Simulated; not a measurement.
Computed results, one entry a study. Some values are withheld and marked by numbers in brackets.

**Dielectric function and optical constants of Ba2HgN2 (model structure)**

Symmetry: I4/mmm, No. 139, tetragonal system. The conventional cell has a = 4.227 Å, b = 4.227 Å, c = 13.667 Å, α = 90.00°, β = 90.00°, γ = 90.00°. Nearest to Hg lie 2 N at 2.07 Å. Ba has 5 N at 2.57 to 2.99 Å nearest. Nearest to N lie 1 Hg at 2.07 Å and 5 Ba at 2.57 to 2.99 Å. Farther neighbours and most contacts between anions are not listed.

- method: DFT, PBE, plane-wave PAW, default files, scalar-relativistic, independent-particle optical response without local fields (and 2 further levels or steps)
- program: unnamed code
- settings of one run: response mesh 12×12×12, line width 0.1 eV, cutoff 420 eV, Gaussian occupations, smearing width 0.02 eV, geometry relaxed
- cost: 3 runs, 81 s in all on 4 threads of Intel Xeon 6975P-C (Granite Rapids), shared host (the runs of this entry)
- notes: The structure was built from a prototype and need not be the compound’s stable phase. Excitons and phonon-assisted transitions are missing, and so are local fields; PBE gaps are as a rule too small, which pulls the onset down and ε∞ up, while the missing spin-orbit coupling works the other way with such heavy atoms. Distinct maxima of Im ε, read by a parabola through the highest points, lie at 5.13 eV (7.8), 5.51 eV (6.9), 7.29 eV (4.9) and 7.85 eV (4.7) for E ∥ x or y.
- gap on the path: 0.281 eV
- least direct gap on the path: [1]
- electronic dielectric constant ε∞, mean over x, y and z (by symmetry where fewer were run) (independent particles): 9.87
- absorption onset, first axis (α over 10⁴ cm⁻¹, or the direct gap if that lies higher): [2]
- main peak of Im epsilon, first axis: 5.13 eV
- photocurrent from vertical transitions in a film 500 nm thick on a perfect mirror (two passes), AM1.5G, no front reflection, all carriers collected: 44.0 mA/cm²

Q: Give the missing entries.

[1] least direct gap on the path (Ba2HgN2 (model structure)): 0.400 eV. The gap is indirect (0.28 eV), so absorption without phonons can begin only at the direct gap of 0.40 eV.
[2] absorption onset, first axis (α over 10⁴ cm⁻¹, or the direct gap if that lies higher) (Ba2HgN2 (model structure)): 1.25 eV. The absorption coefficient passes 10⁴ cm⁻¹ only at 1.25 eV, 0.85 eV above the least direct gap: the lowest transitions are weak or forbidden for this polarisation, or few states take part.

[Hosts, paths, dates, database ids (printed as entryN), source tags and the programs' standing remarks are cut or masked in the printed files.]
